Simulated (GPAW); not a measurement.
**How the form of the self-energy moves the gap of PbS (Galena)**

How much does the gap of PbS (Galena) depend on the approximation to the self-energy?

Program: GPAW 26.7.0. Level of theory: PBE and many-body steps on it, plane waves. Results are calculated unless marked as measured.

Most raw output is cut from this account.

The database entry behind the starting cell differs from later determinations by our own check (about 0.1 % short), so it need not match the best structure at ambient conditions.

### 1. Starting point

It takes space group Fm-3m (No. 225, cubic). Conventional cell: a = 5.931 Å, b = 5.931 Å, c = 5.931 Å, α = 90.00°, β = 90.00°, γ = 90.00°. Nearest to Pb lie 6 S at 2.97 Å. Nearest to S lie 6 Pb at 2.97 Å. Farther neighbours and most contacts between anions are not listed.

Coordinates:

```xyz
2
Lattice="0.0000 2.9657 2.9657 2.9657 0.0000 2.9657 2.9657 2.9657 0.0000" Properties=species:S:1:pos:R:3 pbc="T T T"
Pb    0.0000    0.0000    0.0000
S     2.9657    2.9657    2.9657
```

The cell and positions come from the Crystallography Open Database and are kept as given unless a step says otherwise. Spin-orbit coupling is left out unless a step names it.

### 2. Empty states on the mesh, 6×6×6 mesh, 284 bands

This step: GPAW 26.7.0; DFT, PBE, plane waves, PAW.

The sums over transitions need many empty states on a uniform mesh; this step solves for them.

run.py

```python
import json
import numpy as np
from gpaw.mpi import world
from gpaw import GPAW

calc = GPAW('gs.gpw').fixed_density(kpts={'size': (6, 6, 6), 'gamma': True},
    parallel={'domain': 1, 'band': 1},
    txt='nscf.txt')
calc.diagonalize_full_hamiltonian(nbands=284)
calc.write('full.gpw', mode='all')
res = {}
kpts = calc.get_ibz_k_points()
res['kpts'] = kpts
res['eigenvalues'] = [calc.get_eigenvalues(kpt=k) for k in range(len(kpts))]
res['n_electrons'] = calc.get_number_of_electrons()

if world.rank == 0:
    with open('result.json', 'w') as f:
        json.dump(res, f, default=lambda x: x.tolist())
```

Started as:

```bash
$ mpirun -n 4 gpaw python run.py
```

Elapsed: 13 s, on 4 MPI ranks of Arm Neoverse V1, shared host; peak memory 1.2 GiB.

Numbers from this step:

- gap: 0.3106 eV
- k of the valence top: 0.5, 0.5, 0.5
- k of the conduction bottom: 0.5, 0.5, 0.5
- least direct gap: 0.3106 eV
- k points computed: 16
- lowest point of the top converged band, above the valence top: 161.0642 eV

On this mesh the gap is 0.311 eV.

### 3. G0W0, Godby-Needs plasmon pole

G0W0 replaces the xc potential by the self-energy, built once from these orbitals. Only a window of levels is corrected, while the sums run over the empty bands that the input names.

This step: G0W0 with a vertex from the rALDA kernel on PBE, plane waves, PAW.

run.py

```python
import json
import numpy as np
from gpaw.mpi import world
from gpaw.response.g0w0 import G0W0

gw = G0W0('full.gpw',
    filename='gw',
    kpts=[0, 15],
    bands=(8, 12),
    ecut=175,
    nbands=274,
    integrate_gamma='WS',
    ppa=True,
    xc='rALDA',
    fxc_mode=None,
    fxc_modes=['GWP', 'GWS', 'GWG'],
    do_GW_too=True)
gw.calculate()
res = {mode: {k: v for k, v in r.items() if k != 'sigma_eskwn'}
       for mode, r in gw.all_results.items()}

if world.rank == 0:
    with open('result.json', 'w') as f:
        json.dump(res, f, default=lambda x: x.tolist())
```

Started as:

```bash
$ mpirun -n 4 gpaw python run.py
```

Elapsed: 25 min, on 4 MPI ranks; peak memory 4.2 GiB; 1.7 h of CPU time.

This step gave:

* gap with the vertex in the polarisability: 0.4210 eV
* gap with the vertex in the self-energy: 0.5638 eV
* gap with the vertex in both: 0.5293 eV
* G0W0 gap on the points computed: 0.4650 eV
* least direct G0W0 gap on the computed points: 0.4650 eV
* Z at the valence top: 0.7801
* Z at the conduction bottom: 0.8046
* starting gap on the mesh: 0.3106 eV
* k of the valence top: 0.5, 0.5, 0.5
* k of the conduction bottom: 0.5, 0.5, 0.5

The gap on the mesh goes from 0.31 eV to 0.46 eV, a correction of +0.15 eV.

### 4. G0W0 with rALDA vertex

run.py: that of step 3 with these lines changed.

```diff
@@ -9,4 +9,4 @@
     bands=(8, 12),
-    ecut=175,
-    nbands=274,
+    ecut=105,
+    nbands=127,
     integrate_gamma='WS',
@@ -14,5 +14,3 @@
     xc='rALDA',
-    fxc_mode=None,
-    fxc_modes=['GWP', 'GWS', 'GWG'],
-    do_GW_too=True)
+    fxc_mode='GWG')
 gw.calculate()
```

Started as:

```bash
$ mpirun -n 4 gpaw python run.py
```

It took 4 min on 4 MPI ranks; peak memory 2.2 GiB.

Numbers from this step:

- quasiparticle gap on the points computed: 0.4748 eV
- least direct quasiparticle gap on the computed points: 0.4748 eV
- Z at the valence top: 0.7894
- Z at the conduction bottom: 0.8164
- starting gap on the mesh: 0.3106 eV
- k of the valence top: 0.5, 0.5, 0.5
- k of the conduction bottom: 0.5, 0.5, 0.5

Against G0W0 in GPAW (6×6×6 mesh, 274 bands, screening to 175 eV, Godby-Needs plasmon pole), the gap moves by +0.010 eV.

### 5. The runs together

Times are wall times on 4 MPI ranks of Arm Neoverse V1, shared host, good to a factor of about two.

```tsv
run	mesh	bands	screening cutoff (eV)	DFT gap (eV)	gap on the mesh (eV)	direct (eV)	time
G0W0, Godby-Needs plasmon pole	6×6×6	274	175	0.311	0.465	0.465	25 min
G0W0 with rALDA vertex	6×6×6	127	105	0.311	0.475	0.475	4 min
```

### 6. Outcome

```yaml
g0w0_godby_needs_plasmon_pole: 0.465 eV
g0w0_with_ralda_vertex: 0.475 eV
known_limits: not at the basis limit; model gap, bands may invert with spin-orbit coupling; no spin-orbit coupling
```

G0W0 with rALDA vertex: +0.010 eV against G0W0, Godby-Needs plasmon pole, at other bands or cutoff, so not like for like. With the rALDA kernel as a vertex the gap is 0.42 eV (in the polarisability), 0.56 eV (in the self-energy) and 0.53 eV (in both), against 0.46 eV without. Bands and cutoff are finite, so the gap is not at the basis limit. The miss can reach some tenths of an eV and take either sign; the mesh is an error of its own. These stock PAW sets were not made for GW. In the G0W0 runs levels were corrected at 2 k points alone, so a gap called «on the mesh» is the least over those, and an edge elsewhere would be missed. Where an edge is built on 6p states of lead, bismuth or thallium, scalar-relativistic gaps usually stand too wide, by a few tenths to over one eV. With atoms this heavy and so narrow a gap, spin-orbit coupling can invert the bands. These scalar-relativistic gaps are then model values, not to be set against experiment, and a spin-orbit change taken from DFT can't simply be added.

[Paths, hosts, dates, memory and timing lines, banners, echoed tables and standing remarks are left out of the program output.]

[Logs are printed without paths, hosts, clocks, repeated set-up lines and the standing remarks that a program may print on its own settings, such as how far it seeks lower states.]

[Runs of the session that timed out or met a known fault of the program may be left out.]

[Hosts, paths, dates, database ids (printed as entryN), source tags and the programs' standing remarks are cut or masked in the printed files.]
